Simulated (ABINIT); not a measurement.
Two runs on SiO2 (Stishovite).

```
Si O
1.0
     4.17730    0.00000    0.00000
     0.00000    4.17730    0.00000
     0.00000    0.00000    2.66520
Si O
2 4
Cartesian
  0.0000 0.0000 0.0000
  2.0887 2.0887 1.3326
  1.2778 1.2778 0.0000
  0.8108 3.3665 1.3326
  2.8995 2.8995 0.0000
  3.3665 0.8108 1.3326
```

The cell and positions come from the Crystallography Open Database and are kept as given unless a step says otherwise.

The first (ABINIT, G0W0 on PBE, norm-conserving files, 4×4×4 mesh, 115 bands, screening to 130.6 eV, Godby-Needs plasmon pole) moved the gap on the mesh from 5.69 eV to 7.96 eV.

Q: What gap does the second give (ABINIT, G0W0 on PBE, norm-conserving files, 4×4×4 mesh, 115 bands, screening to 130.6 eV, contour deformation)?

7.98 eV, that is +0.02 eV from the first. These two treatments agree here; that need not hold for other pole counts or grids.

The 4×4×4 mesh is coarse for this cell, which bears on the long-range parts of exchange and screening.

Measured cost of this study's runs, whether or not they are used above (ABINIT, PBE, SiO2, 6 atoms, cutoff 36 Ha), all on 8 MPI ranks of Arm Neoverse V1, shared host:

| run | k-mesh | bands | screening cutoff | frequencies | wall time |
| --- | --- | --- | --- | --- | --- |
| SCF | 6×6×8 | – | – | – | 23 s |
| states at fixed density | 4×4×4 | 123 | – | – | 86 s |
| screening | 4×4×4 | 115 | 4.8 Ha | plasmon pole | 49 s |
| G0W0 self-energy | 4×4×4 | 115 | 4.8 Ha | plasmon pole | 3.8 min |
| screening | 4×4×4 | 115 | 4.8 Ha | – | 70 s |
| G0W0 self-energy | 4×4×4 | 115 | 4.8 Ha | contour deformation | 2.6 min |

Each time is that of one step. Some steps read the files of earlier runs, which need not all be listed here.

[Paths, hosts, dates, memory and timing lines, banners, echoed tables and standing remarks are left out of the program output.]

[Logs are printed without paths, hosts, clocks, repeated set-up lines and the standing remarks that a program may print on its own settings, such as how far it seeks lower states.]

[Runs of the session that timed out or met a known fault of the program may be left out.]

[Hosts, paths, dates, database ids (printed as entryN), source tags and the programs' standing remarks are cut or masked in the printed files.]

[G0W0 gaps are taken among the corrected bands and points alone; a level outside them can change the order at an edge.]

[Where the unnamed code stands beside ABINIT at settings called matched, ABINIT's density can come from a denser mesh and the files from another edition; pairs whose starting gaps differed by over 0.03 eV were left out, so agreement reads better than it is.]
